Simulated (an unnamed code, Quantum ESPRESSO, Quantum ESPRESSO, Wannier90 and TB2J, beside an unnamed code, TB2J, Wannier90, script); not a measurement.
**FeNi: exchange couplings from Wannier functions**

How far can couplings from a Wannier model of FeNi be trusted?

Calculated with Quantum ESPRESSO, Wannier90 and TB2J, beside the unnamed code; PBE, plane waves, collinear spins.

This account leaves out most program logs.

## Step 1: The structure

Symmetry: P4/mmm, No. 123, tetragonal system. The conventional cell has a = 2.533 Å, b = 2.533 Å, c = 3.582 Å, α = 90.00°, β = 90.00°, γ = 90.00°. Nearest to Fe lie 8 Ni at 2.53 Å and 4 Fe at 2.53 Å. Ni has 8 Fe at 2.53 Å and 4 Ni at 2.53 Å nearest. Farther neighbours are not listed.

The cell is taken from the Crystallography Open Database. 

## Step 2: Self-consistent run

Isotropic couplings come from the two spin channels of a collinear state, so this run has no spin–orbit coupling. It also sets the energy scale for the windows.

Starting order: signs +−+− on the magnetic atoms.

File scf.in:

```
&control
  calculation = 'scf', prefix = 'w', outdir = './tmp', pseudo_dir = './pseudo'
/
&system
  ibrav = 0, nat = 4, ntyp = 4
  ecutwfc = 74
  occupations = 'smearing', smearing = 'fd', degauss = 0.003675
  nbnd = 55
  nspin = 2
  starting_magnetization(1) = 0.262
  starting_magnetization(2) = -0.262
  starting_magnetization(3) = 0.083
  starting_magnetization(4) = -0.083
/
&electrons
  conv_thr = 1e-09, mixing_beta = 0.4, mixing_mode = 'plain', electron_maxstep = 100
/
CELL_PARAMETERS angstrom
 5.06600000 0.00000000 0.00000000
 2.53300000 2.53300000 0.00000000
 2.53300000 0.00000000 3.58200000
ATOMIC_SPECIES
 Fe1 1.0 Fe.upf
 Fe2 1.0 Fe.upf
 Ni1 1.0 Ni.upf
 Ni2 1.0 Ni.upf
ATOMIC_POSITIONS crystal
 Fe1 0.00000000 0.00000000 0.00000000
 Fe2 0.50000000 0.00000000 0.00000000
 Ni1 0.75000000 0.50000000 0.50000000
 Ni2 0.25000000 0.50000000 0.50000000
K_POINTS automatic
 7 7 7 0 0 0
```

Launch:

```console
$ OMP_NUM_THREADS=1 mpirun -n 2 pw.x -nk 2 -in scf.in > scf.out
```

On 2 MPI ranks of Arm Neoverse N1, shared host.

Read from the output:

| Property | Result |
| --- | --- |
| Fermi energy | 18.26 eV |
| magnetization | 0 μB |
| absolute magnetization | 5.73 μB |

Spin moment in the sphere by atom:

```tsv
atom	spin moment in the sphere (μB)
Fe1	2.70
Fe2	-2.70
Ni3	0.00
Ni4	0.00
```

The run ends antiferromagnetic; some typed moments changed sign, turned or fell under 0.15 μB.

## Step 3: States on the Wannier mesh

This interface needs every point of a uniform mesh, without symmetry, and many empty states for the outer window.

File nscf.in:

```
&control
  calculation = 'nscf', prefix = 'w', outdir = './tmp', pseudo_dir = './pseudo', verbosity = 'low'
/
&system
  ibrav = 0, nat = 4, ntyp = 4
  ecutwfc = 74
  occupations = 'smearing', smearing = 'fd', degauss = 0.003675
  nbnd = 90
  nspin = 2
  starting_magnetization(1) = 0.262
  starting_magnetization(2) = -0.262
  starting_magnetization(3) = 0.083
  starting_magnetization(4) = -0.083
  nosym = .true., noinv = .true.
/
&electrons
  conv_thr = 1e-09, mixing_beta = 0.4, mixing_mode = 'plain', electron_maxstep = 100, diago_full_acc = .true.
/
CELL_PARAMETERS angstrom
 5.06600000 0.00000000 0.00000000
 2.53300000 2.53300000 0.00000000
 2.53300000 0.00000000 3.58200000
ATOMIC_SPECIES
 Fe1 1.0 Fe.upf
 Fe2 1.0 Fe.upf
 Ni1 1.0 Ni.upf
 Ni2 1.0 Ni.upf
ATOMIC_POSITIONS crystal
 Fe1 0.00000000 0.00000000 0.00000000
 Fe2 0.50000000 0.00000000 0.00000000
 Ni1 0.75000000 0.50000000 0.50000000
 Ni2 0.25000000 0.50000000 0.50000000
K_POINTS crystal
125
 0.0000000000 0.0000000000 0.0000000000 0.00800000
 0.0000000000 0.0000000000 0.2000000000 0.00800000
 0.0000000000 0.0000000000 0.4000000000 0.00800000
 ... (the rest of the uniform mesh)
```

Launch:

```console
$ OMP_NUM_THREADS=1 mpirun -n 2 pw.x -nk 2 -in nscf.in > nscf.out
```

## Step 4: The interface to Wannier90, spin up

Overlaps and projections are written for Wannier90; the same call with spin_component = 'down' serves the other channel.

File pw2wan.in:

```
&inputpp
  outdir = './tmp', prefix = 'w', seedname = 'w_up'
  write_mmn = .true., write_amn = .true., spin_component = 'up'
/
```

Launch:

```console
$ OMP_NUM_THREADS=1 mpirun -n 2 pw2wannier90.x -in pw2wan.in > pw2wannier90_up.out
```

## Step 5: Wannier90, spin up

Wannier90 first disentangles the subspace, then fixes the gauge.

File w_up.win:

```
num_wann = 36
num_bands = 74
exclude_bands = 1-16
dis_win_max = 71.54
dis_froz_max = 20.26
dis_num_iter = 200
dis_conv_tol = 1e-7
dis_mix_ratio = 0.8
num_iter = 100
conv_tol = 1e-6
conv_window = 4
num_print_cycles = 50
guiding_centres = true
write_hr = true
write_xyz = true
begin projections
f=0.000000,0.000000,0.000000:s;p;d
f=0.500000,0.000000,0.000000:s;p;d
f=0.750000,0.500000,0.500000:s;p;d
f=0.250000,0.500000,0.500000:s;p;d
end projections
begin unit_cell_cart
ang
 5.06600000 0.00000000 0.00000000
 2.53300000 2.53300000 0.00000000
 2.53300000 0.00000000 3.58200000
end unit_cell_cart
begin atoms_frac
Fe 0.00000000 0.00000000 0.00000000
Fe 0.50000000 0.00000000 0.00000000
Ni 0.75000000 0.50000000 0.50000000
Ni 0.25000000 0.50000000 0.50000000
end atoms_frac
mp_grid = 5 5 5
begin kpoints
 0.0000000000 0.0000000000 0.0000000000
 0.0000000000 0.0000000000 0.2000000000
 0.0000000000 0.0000000000 0.4000000000
 ... (the rest of the uniform mesh)
end kpoints
```

Launch:

```console
$ OMP_NUM_THREADS=1 mpirun -n 2 wannier90.x w_up > wannier90_up.out
```

Numbers from this step:

* gauge-invariant spread: 18.70 Å²
* diagonal spread: 6.16e-6 Å²
* off-diagonal spread: 12.01 Å²
* total spread: 30.70 Å²

Interpolated by postw90 (geninterp) along a path through the zone, the model misses the run's bands near the Fermi energy by 12 meV r.m.s. (74 meV at most).

## Step 6: Subspace and localisation, spin down

w_dn.win is the same file as w_up.win; the overlaps are those of the other spin channel.

Launch:

```console
$ OMP_NUM_THREADS=1 mpirun -n 2 wannier90.x w_dn > wannier90_dn.out
```

Read from the output:

- gauge-invariant spread: 18.70 Å²
- diagonal spread: 6.16e-6 Å²
- off-diagonal spread: 12.01 Å²
- total spread: 30.70 Å²

Interpolated by postw90 (geninterp) along a path through the zone, the model misses the run's bands near the Fermi energy by 12 meV r.m.s. (74 meV at most).

## Step 7: Couplings by TB2J, mesh 9×9×9

TB2J builds Green's functions from the two spin models and rotates the on-site exchange splitting of each magnetic atom.

Launch:

```console
$ OMP_NUM_THREADS=1 wann2J.py --posfile POSCAR --efermi 18.2617 --kmesh 9 9 9 --elements Fe Ni --prefix_up w_up --prefix_down w_dn --emin -10.2 --nz 60 --rcut 8 --np 1 --output_path TB2J_results > tb2j.out
```

exchange.out, its first lines:

```text
==========================================================================================
Information:
Exchange parameters generated by TB2J 0.9.22
 Input from collinear Wannier90 data.
 Tight binding data from ./.
 Prefix of wannier function files:w_up and w_dn.
Warning: Please check if the noise level of Wannier function Hamiltonian to make sure it is much smaller than the exchange values.

Wannier90 WS interpolation: global ndegen Wigner-Seitz weights (scheme 1).

==========================================================================================
Cell (Angstrom):
5.06600000  0.00000000  0.00000000
2.53300000  2.53300000  0.00000000
2.53300000  0.00000000  3.58200000

==========================================================================================
Atoms:
(Note: charge and magmoms only count the wannier functions.)
Atom number        x             y             z       w_charge  w_magmom
Fe1             0.00000000    0.00000000    0.00000000    7.8628    2.7685
Fe2             2.53300000    0.00000000    0.00000000    7.8618   -2.7701
Ni1             6.33250000    1.26650000    1.79100000   10.1228   -0.0002
Ni2             3.79950000    1.26650000    1.79100000   10.1235   -0.0002
Total                                                    35.9710   -0.0020

==========================================================================================
Orbitals used in decomposition:
The name of the orbitals for the decomposition:
Fe1 : ['orb_1', 'orb_2', 'orb_3', 'orb_4', 'orb_5', 'orb_6', 'orb_7', 'orb_8', 'orb_9']
Fe2 : ['orb_1', 'orb_2', 'orb_3', 'orb_4', 'orb_5', 'orb_6', 'orb_7', 'orb_8', 'orb_9']
Ni1 : ['orb_1', 'orb_2', 'orb_3', 'orb_4', 'orb_5', 'orb_6', 'orb_7', 'orb_8', 'orb_9']
Ni2 : ['orb_1', 'orb_2', 'orb_3', 'orb_4', 'orb_5', 'orb_6', 'orb_7', 'orb_8', 'orb_9']

==========================================================================================
Exchange:
    i      j          R        J_iso(meV)          vector          distance(A)
----------------------------------------------------------------------------------------
   Fe1   Ni1   ( -1,  -1,   0) -0.3189   (-1.266, -1.266,  1.791)  2.533
J_iso: -0.3189
Combined J tensor (meV) [J = Jiso*I + DMI_antisymmetric + Jani_symmetric]:
[[-0.319  0.     0.   ]
 [ 0.    -0.319  0.   ]
 [ 0.     0.    -0.319]]
----------------------------------------------------------------------------------------
   Fe1   Ni2   ( -1,   0,   0) -0.3186   (-1.266,  1.266,  1.791)  2.533
J_iso: -0.3186
Combined J tensor (meV) [J = Jiso*I + DMI_antisymmetric + Jani_symmetric]:
[[-0.319  0.     0.   ]
 [ 0.    -0.319  0.   ]
 [ 0.     0.    -0.319]]
----------------------------------------------------------------------------------------
   Fe2   Ni1   ( -1,   0,   0)  0.3191   (-1.266,  1.266,  1.791)  2.533
J_iso:  0.3191
Combined J tensor (meV) [J = Jiso*I + DMI_antisymmetric + Jani_symmetric]:
[[0.319 0.    0.   ]
 [0.    0.319 0.   ]
 [0.    0.    0.319]]
----------------------------------------------------------------------------------------
   Fe2   Ni2   (  0,  -1,   0)  0.3182   (-1.266, -1.266,  1.791)  2.533
```

## Step 8: The force theorem without a model

File input.yaml:

```yaml
crystal:
  lattice:
    - [5.066, 0.0, 0.0]
    - [2.533, 2.533, 0.0]
    - [2.533, 0.0, 3.582]
  atoms:
    - { symbol: Fe, position: [0.0, 0.0, 0.0], spin: 2.8 }
    - { symbol: Fe, position: [0.5, 0.0, 0.0], spin: -2.8 }
    - { symbol: Ni, position: [0.75, 0.5, 0.5], spin: 1.0 }
    - { symbol: Ni, position: [0.25, 0.5, 0.5], spin: -1.0 }
magnetization:
  spin_polarized: true
kpoints:
  mp_grid: { grid: [7, 7, 7] }
scf:
  occupations: { method: fermi_dirac, width: 0.1 }
  max_iter: 120
hamiltonian:
  xc: pbe
output:
  eigenstates:
    nscf_kmesh: { grid: [10, 10, 10] }
    top_band: c102
    exchange_couplings: { magnetic: [{ species: Fe }, { species: Ni }], moments: rigid }
```

Launch:

```console
$ dft run input.yaml --threads 2 --pin off --max-ram 5120MiB --backend cpu --events-out ev --progress --plain --runs-dir out
```

It took 4.1 min on 2 threads; peak memory 0.84 GiB.

The run ended with an error.

The program's message: “Error: eigenstates: the calculation of exchange couplings failed: output.eigenstates.exchange_couplings.magnetic names atoms without a moment: [2, 3], counted from 0. Name the atoms whose moments the …”

## Step 9: Summary of results

| Item | Value |
| --- | --- |
| check of the couplings | not completed |

What this shows: The reference run failed, so the TB2J couplings stand unchecked.

[Logs and program files are shortened in this print: banners, set-up blocks, solver, clock and traceback lines can be left out without a mark of their own.]

[Logs are printed without paths, hosts, clocks, repeated set-up lines and the standing remarks that a program may print on its own settings, such as how far it seeks lower states.]

[Hosts, paths, dates, database ids (printed as entryN), source tags and the programs' standing remarks are cut or masked in the printed files.]

[Where a cell is said to come from a database of computed structures, the database is the Materials Project.]

[Lattice constants of own cells that a recipe calls measured were typed without a cited source.]

[This study's Quantum ESPRESSO runs used version 7.5.]
